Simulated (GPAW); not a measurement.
**Optical spectrum of CaRu2N2, level by level**

Aim: to see which settings the spectrum of CaRu2N2 depends on, and what each costs.

Program: GPAW 26.7.0. Level of theory: DFT, revPBE, plane-wave PAW (GPAW data sets), scalar-relativistic, RPA, optical limit. Results are calculated unless marked as measured.

Most raw output is cut from this account.

## (1) Set-up

The structure is monoclinic, space group C2/m (No. 12). Conventional cell: a = 5.549 Å, b = 3.220 Å, c = 7.103 Å, α = 90.00°, β = 90.97°, γ = 90.00°. Nearest to Ru lie 3 N at 2.00 Å. Nearest to Ca lie 6 N at 2.48 to 2.49 Å. Nearest to N lie 3 Ru at 2.00 Å and 3 Ca at 2.48 to 2.49 Å. Farther neighbours and most contacts between anions are not listed.

## (2) Ground state

First the ground state: is it a metal or has it a gap?

This step: DFT, revPBE, plane-wave PAW (GPAW data sets), scalar-relativistic, ground state (GPAW 26.7.0).

File gs.py:

```python
from ase import Atoms
from ase.dft.bandgap import bandgap
from gpaw import GPAW, PW, FermiDirac

atoms = Atoms(['Ru', 'Ru', 'Ca', 'N', 'N'],
              cell=[[2.774664013100, -1.609945883300, 0.000000000000],
                    [2.774664013100, 1.609945883300, 0.000000000000],
                    [-0.120273202900, 0.000000000000, 7.102089015500]],
              scaled_positions=[[0.677061500000, 0.677061500000, 0.837905000000],
                                [0.322938500000, 0.322938500000, 0.162095000000],
                                [0.000000000000, 0.000000000000, 0.500000000000],
                                [0.659994500000, 0.659994500000, 0.266859000000],
                                [0.340005500000, 0.340005500000, 0.733141000000]],
              pbc=[True, True, True])
atoms.calc = GPAW(mode=PW(450), xc='revPBE', kpts={'size': (8, 8, 3), 'gamma': True},
                  occupations=FermiDirac(0.05), maxiter=150, txt='gs.txt')
print('energy (eV)', atoms.get_potential_energy())
print('Fermi level (eV)', atoms.calc.get_fermi_level())
print('valence electrons', atoms.calc.get_number_of_electrons())
print('gap (eV)', bandgap(atoms.calc, output=None)[0])
print('direct gap (eV)', bandgap(atoms.calc, direct=True, output=None)[0])
atoms.calc.write('gs.gpw')
```

Command:

```bash
OMP_NUM_THREADS=1 python gs.py
```

Elapsed: 96 s, on 1 thread of Intel Xeon Platinum 8259CL at 2.50GHz (Skylake/Cascade Lake), shared host; peak memory 0.21 GiB.

Read-outs, printed or worked out from the files:

```
energy       : -34.31 eV
Fermi energy : 10.15 eV
electrons    : 52
```

There are states at the Fermi level within the smearing, so the occupations stay smeared and the carriers get a Drude term.

## (3) Bands for the response

The response needs many more empty bands than the density does.

This step: DFT, revPBE, plane-wave PAW (GPAW data sets), scalar-relativistic, bands at fixed density (GPAW 26.7.0).

File nscf.py:

```python
from ase.dft.bandgap import bandgap
from gpaw import GPAW, FermiDirac

calc = GPAW('gs.gpw').fixed_density(kpts={'size': (12, 12, 6), 'gamma': True}, nbands=55, convergence={'bands': 49},
                                    occupations=FermiDirac(0.05), txt='nscf.txt')
print('gap (eV)', bandgap(calc, output=None)[0])
print('direct gap (eV)', bandgap(calc, direct=True, output=None)[0])
print('top band over the Fermi level (eV)', min(calc.get_eigenvalues(kpt=k)[48] for k in range(len(calc.get_ibz_k_points()))) - calc.get_fermi_level())
calc.write('full.gpw', mode='all')
```

Command:

```bash
OMP_NUM_THREADS=1 python nscf.py
```

Run time: 6.8 min. Hardware: 1 thread; peak memory 0.56 GiB.

## (4) Dielectric function, RPA

Transitions between filled and empty bands, summed over the zone, give the optical response, so mesh, band count and broadening shape it.

The induced potential is part of this response.

This step: DFT, revPBE, plane-wave PAW (GPAW data sets), scalar-relativistic, RPA, optical limit (GPAW 26.7.0).

File df.py:

```python
from gpaw.response.df import DielectricFunction

df = DielectricFunction('full.gpw', frequencies={'type': 'nonlinear', 'domega0': 0.03, 'omega2': 8},
                        ecut=80,
                        eta=0.1,
                        nbands=49,
                        rate=0.1,
                        txt='df.txt')
for direction in ['x', 'y', 'z']:
    df.get_dielectric_function(xc='RPA', direction=direction, filename=f'df_{direction}.csv')
```

Command:

```bash
OMP_NUM_THREADS=1 python df.py
```

It took 2.3 min on 1 thread; peak memory 0.54 GiB.

The Im ε has structure finer than the step of the table below, so its rows give means over 1 eV, whole bins alone (the curve runs from 0.305 to 18.7 eV). Peaks (eV: height): E ∥ z 4.2: 7.91, 6.3: 5.79, 8.8: 4.73, 11.0: 4.21.

Sum at mesh points, not converged in k. Im ε against photon energy; means over each step:

```tsv
photon energy (eV)	E ∥ x	E ∥ y	E ∥ z
1	48.4	48.1	27.1
2	16.4	16.7	6.20
3	13.9	14.8	3.95
4	8.13	8.25	6.05
5	5.86	5.99	4.80
6	4.25	4.32	5.46
7	4.53	4.41	4.91
8	3.52	3.44	4.04
9	2.78	2.81	4.25
10	2.47	2.56	3.33
11	2.28	2.31	3.67
12	2.36	2.41	2.11
13	1.49	1.51	1.44
14	1.30	1.26	0.938
15	1.16	1.14	0.799
16	1.22	1.20	1.14
17	1.09	1.08	1.33
18	1.04	1.11	1.07
```

## (5) ALDA kernel

The adiabatic LDA kernel adds short-range exchange and correlation to the response; in crystals it binds no excitons.

This step: DFT, revPBE, plane-wave PAW (GPAW data sets), scalar-relativistic, linear-response TDDFT with the ALDA kernel, optical limit (GPAW 26.7.0).

df.py, as its differences from that of step 4:

```diff
@@ -8,3 +8,3 @@
                         txt='df.txt')
-for direction in ['x', 'y', 'z']:
-    df.get_dielectric_function(xc='RPA', direction=direction, filename=f'df_{direction}.csv')
+for direction in ['x']:
+    df.get_dielectric_function(xc='ALDA', direction=direction, filename=f'df_{direction}.csv')
```

Command:

```bash
OMP_NUM_THREADS=1 python df.py
```

Run time: 2.4 min. Hardware: 1 thread; peak memory 1.2 GiB.

The runs together. Table of Im ε by photon energy; read off at these points:

```tsv
photon energy (eV)	base run	ALDA kernel
0.50	83.9	84.5
1.00	40.5	40.9
1.50	24.9	24.9
2.00	14.4	14.5
2.50	13.8	14.0
2.66	16.5	16.7
3.00	13.5	13.9
3.50	10.9	11.0
4.00	7.79	7.96
4.50	6.46	6.50
5.00	5.57	5.65
5.50	4.92	4.96
6.00	3.89	4.01
6.50	4.81	4.99
7.00	4.86	5.03
7.50	3.99	4.15
8.00	3.69	3.78
8.50	2.90	2.94
9.00	2.87	3.08
9.50	2.55	2.58
10.00	2.59	2.65
10.50	2.20	2.23
11.00	2.31	2.36
11.50	2.51	2.53
12.00	2.45	2.39
12.50	1.97	1.87
13.00	1.44	1.40
13.50	1.35	1.33
14.00	1.27	1.27
14.50	1.29	1.29
15.00	1.13	1.12
15.50	1.11	1.13
16.00	1.19	1.22
16.50	1.19	1.20
17.00	1.10	1.11
17.50	1.05	1.05
18.00	1.03	1.06
18.50	1.12	1.17
```

The Im ε (base run) has a distinct peak at 2.66 eV. 

## (6) Broadening, 0.02 eV

Only the lines' width or shape changes, not the transitions.

This step: DFT, revPBE, plane-wave PAW (GPAW data sets), scalar-relativistic, RPA, optical limit (GPAW 26.7.0).

File df.py:

```python
from gpaw.response.df import DielectricFunction

df = DielectricFunction('full.gpw', frequencies={'type': 'nonlinear', 'domega0': 0.03, 'omega2': 8},
                        ecut=80,
                        eta=0.02,
                        nbands=49,
                        rate=0.1,
                        txt='df.txt')
for direction in ['x']:
    df.get_dielectric_function(xc='RPA', direction=direction, filename=f'df_{direction}.csv')
```

Command:

```bash
OMP_NUM_THREADS=1 python df.py
```

Wall time 2.2 min (1 thread); peak memory 0.54 GiB.

The Im ε has structure finer than the step of the table below, so its rows give means over 0.5 eV, whole bins alone (the curve runs from 0.305 to 18.7 eV). Peaks (eV: height): broadening, 0.02 eV 0.65: 104, 1.14: 52.2.

The runs together. Table of Im ε by photon energy; means over each step:

```tsv
photon energy (eV)	base run	broadening, 0.02 eV
1.0	44.8	46.3
1.5	26.0	26.0
2.0	15.3	14.6
2.5	14.2	14.3
3.0	13.9	14.1
3.5	11.2	11.3
4.0	7.97	7.88
4.5	6.44	6.38
5.0	5.73	5.58
5.5	4.98	4.99
6.0	3.98	3.74
6.5	4.64	4.72
7.0	4.63	4.73
7.5	4.02	4.04
8.0	3.63	3.70
8.5	2.86	2.76
9.0	2.83	2.85
9.5	2.61	2.55
10.0	2.54	2.58
10.5	2.23	2.14
11.0	2.27	2.26
11.5	2.45	2.51
12.0	2.40	2.47
12.5	1.95	1.95
13.0	1.44	1.38
13.5	1.34	1.32
14.0	1.29	1.26
14.5	1.30	1.31
15.0	1.14	1.10
15.5	1.13	1.12
16.0	1.22	1.23
16.5	1.18	1.19
17.0	1.09	1.08
17.5	1.03	1.01
18.0	1.03	1.01
```

## (7) Another setting tried

In this try the input is made faulty on purpose, to show what that does.

df.py, as its differences from that of step 6:

```diff
@@ -4,4 +4,4 @@
                         ecut=80,
-                        eta=0.02,
-                        nbands=49,
+                        eta=0.1,
+                        nbands=27,
                         rate=0.1,
```

Command:

```bash
OMP_NUM_THREADS=1 python df.py
```

Wall time 61 s (1 thread); peak memory 0.54 GiB.

The run finished. A setting was moved off its sound value on purpose, so it serves as a test and not as the result.

The fault put into the input: too few bands in the response.

The base run's input doesn't have this fault.

The Im ε has structure finer than the step of the table below, so its rows give means over 0.5 eV, whole bins alone (the curve runs from 0.305 to 18.7 eV). Peaks (eV: height): this run 2.62: 4.44, 3.14: 4.62, 5.42: 1.26.

The runs together. Table of Im ε by photon energy; means over each step:

```tsv
photon energy (eV)	sound run	this run
1.0	44.8	21.2
1.5	26.0	6.02
2.0	15.3	3.38
2.5	14.2	3.80
3.0	13.9	4.10
3.5	11.2	2.73
4.0	7.97	0.630
4.5	6.44	0.500
5.0	5.73	1.02
5.5	4.98	1.14
6.0	3.98	0.756
6.5	4.64	0.516
7.0	4.63	0.405
7.5	4.02	0.293
8.0	3.63	0.103
8.5	2.86	0.0437
9.0	2.83	0.0232
9.5	2.61	0.0175
10.0	2.54	0.0140
10.5	2.23	0.0116
11.0	2.27	0.00977
11.5	2.45	0.00836
12.0	2.40	0.00726
12.5	1.95	0.00637
13.0	1.44	0.00566
13.5	1.34	0.00512
14.0	1.29	0.00477
14.5	1.30	0.00499
15.0	1.14	0.0103
15.5	1.13	0.0259
16.0	1.22	0.0237
16.5	1.18	0.0131
17.0	1.09	0.00638
17.5	1.03	0.00346
18.0	1.03	0.00278
```

## (8) Local-field cutoff, 20 eV

Local fields come from the short-wavelength part of the response; the cutoff sets how many plane waves describe it.

File df.py:

```python
from gpaw.response.df import DielectricFunction

df = DielectricFunction('full.gpw', frequencies={'type': 'nonlinear', 'domega0': 0.03, 'omega2': 8},
                        ecut=20,
                        eta=0.1,
                        nbands=49,
                        rate=0.1,
                        txt='df.txt')
for direction in ['z']:
    df.get_dielectric_function(xc='RPA', direction=direction, filename=f'df_{direction}.csv')
```

Command:

```bash
OMP_NUM_THREADS=1 python df.py
```

Elapsed: 2.1 min, on 1 thread; peak memory 0.31 GiB.

Numbers from this step:

| Quantity | Value |
| --- | --- |
| centre of weight of the main loss peak, E along z | 14.07 eV |

The local-field cutoff is low, so local fields may not be converged.

The Im ε has structure finer than the step of the table below, so its rows give means over 0.5 eV, whole bins alone (the curve runs from 0.305 to 18.7 eV). Peaks (eV: height): base run 4.20: 7.91, 6.33: 5.79, 8.83: 4.73, 11.03: 4.21; local-field cutoff, 20 eV 4.20: 8.23, 6.07: 6.29, 8.77: 5.25.

The runs together. The Im ε by photon energy; means over each step:

```tsv
photon energy (eV)	base run	local-field cutoff, 20 eV
1.0	25.5	25.2
1.5	8.07	8.02
2.0	6.52	6.26
2.5	4.60	4.51
3.0	3.86	3.89
3.5	4.12	4.32
4.0	6.41	6.75
4.5	5.96	6.02
5.0	4.47	4.74
5.5	5.11	5.51
6.0	5.54	6.09
6.5	5.39	5.83
7.0	4.88	5.30
7.5	4.61	4.94
8.0	3.89	4.19
8.5	4.10	4.55
9.0	4.52	4.91
9.5	3.51	3.77
10.0	3.25	3.72
10.5	3.45	3.84
11.0	3.98	3.90
11.5	2.91	2.47
12.0	1.96	1.82
12.5	1.83	1.77
13.0	1.44	1.44
13.5	1.11	1.08
14.0	0.941	0.838
14.5	0.765	0.769
15.0	0.773	0.985
15.5	0.953	1.36
16.0	1.14	1.55
16.5	1.34	1.64
17.0	1.38	1.58
17.5	1.15	1.33
18.0	1.06	1.28
```

## (9) What came out

**Reading.** The carriers' damping of 0.1 eV is typed, not computed; it shapes the response at the lowest energies. The curves end at 19 eV, about where the summed bands run out. In this version of GPAW the matrix elements of the optical limit are incomplete, which can lower ε − 1 by up to a tenth where first-row anions or d states rule, and shift it by more in d metals. GPAW's carrier term has the form −ωp²/(ω + i·rate)², which damps like twice the rate and fails at low energy, so the curves leave the lowest energies out. In the base run the sum runs over mesh points 0.19 Å⁻¹ apart with no interpolation, so peaks are partly noise of the mesh, and the Drude plasma energy, a sum over the Fermi surface, isn't converged.

[Machine, clock and banner lines and Python warnings are left out of the logs.]

[Logs are printed without paths, hosts, clocks, repeated set-up lines and the standing remarks that a program may print on its own settings, such as how far it seeks lower states.]

[Hosts, paths, dates, database ids (printed as entryN), source tags and the programs' standing remarks are cut or masked in the printed files.]
